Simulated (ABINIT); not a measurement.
## Germanium: heat capacity C_V against temperature, fitted and tested on a withheld row

System: Germanium, 2 Ge in the cell, space group Fd-3m. Cell as run: a = 3.946, b = 3.946, c = 3.946 Å, angles 60.0, 60.0, 60.0°, 2 atoms. From the study “Germanium (Fd-3m): from the cell to the phonon bands”.

Method: DFT LDA, scalar-relativistic, plane waves, HGH norm-conserving pseudopotentials (ABINIT 10.8.3). Settings shared by all rows: cutoff 20 Ha, 12×12×12 k-mesh, nonlocal form spherical harmonics, Gaussian occupations, smearing width 0.01 Ha, 4×4×4 q-mesh, DOS mesh 14×14×14. These are harmonic frequencies at zero temperature: anharmonic shifts and linewidths and thermal expansion are left out. The HGH files keep few electrons and have no core correction, which is cheap but rough for Ge.

Harmonic thermodynamic functions per atom, summed over the density of states scaled to three modes an atom; melting is ignored.

Results; the value marked ? is withheld:

```
temperature (K)  heat capacity C_V (J/mol-atom/K)
              0                              0.00
             50                              6.44
            100                             14.10
            200                             20.99
            300                                 ?
            400                             23.83
            500                             24.22
            600                             24.44
            700                             24.57
            800                             24.66
            900                             24.72
           1000                             24.76
```

Q: Fit the rows given and predict the heat capacity C_V at temperature = 300 K.

**Law.** At high temperature the harmonic heat capacity approaches 3R as C_V = 3R (1 − Θ²/20T² + b/T⁴), a parabola in 1/T², with Θ the second-moment Debye temperature. Only rows above 0.85 × 3R are used. In symbols, C_V = c0 + c1 w + c2 w², w = 10⁴/T², with heat capacity C_V in J/mol-atom/K.

**Fit.** Least squares on 7 rows gives c0 = 24.9468, c1 = -18.6329 and c2 = 12.1689.

```
temperature (K)         w  computed     fit  computed − fit
            400    0.0625     23.83  23.830           0.000
            500      0.04     24.22  24.221          -0.001
            600  0.027778     24.44  24.439           0.001
            700  0.020408     24.57  24.572          -0.002
            800  0.015625     24.66  24.659           0.001
            900  0.012346     24.72  24.719           0.001
           1000      0.01     24.76  24.762          -0.002
```

The intercept, 24.95, stands against 3R = 24.94 J/(mol K). From the linear term, Θ = √(−20 × 10⁴ c1 / c0) = 386 K.

**Prediction.** At temperature = 300 K, w = 0.11111, so the law predicts 23.027 J/mol-atom/K. The computed value is 23.03 J/mol-atom/K, within one unit of its last digit of the prediction. The row lies beyond the fitted rows, so this is an extrapolation. The miss is of the size of the rounding of the printed values.

Measured cost of this study's runs, whether or not they are used above (ABINIT, LDA, Ge, 2 atoms, k-mesh 12×12×12, cutoff 20 Ha), on shared hosts:

| run | q-mesh | hardware | wall time |
| --- | --- | --- | --- |
| single point | – | 16 MPI ranks of Arm Neoverse V2 | 2 s |
| phonons by linear response | 4×4×4 | 16 MPI ranks of Arm Neoverse V2 | 5.9 min |
| phonon density of states | 4×4×4 | 1 thread of Arm Neoverse V2 | 0.65 s |

Each time is that of one step. Some steps read the files of earlier runs, which need not all be listed here.

[Host names and launcher messages were left out of these logs when they were recorded.]

[Logs are printed without paths, hosts, clocks, repeated set-up lines and the standing remarks that a program may print on its own settings, such as how far it seeks lower states.]

[Hosts, paths, dates, database ids (printed as entryN), source tags and the programs' standing remarks are cut or masked in the printed files.]
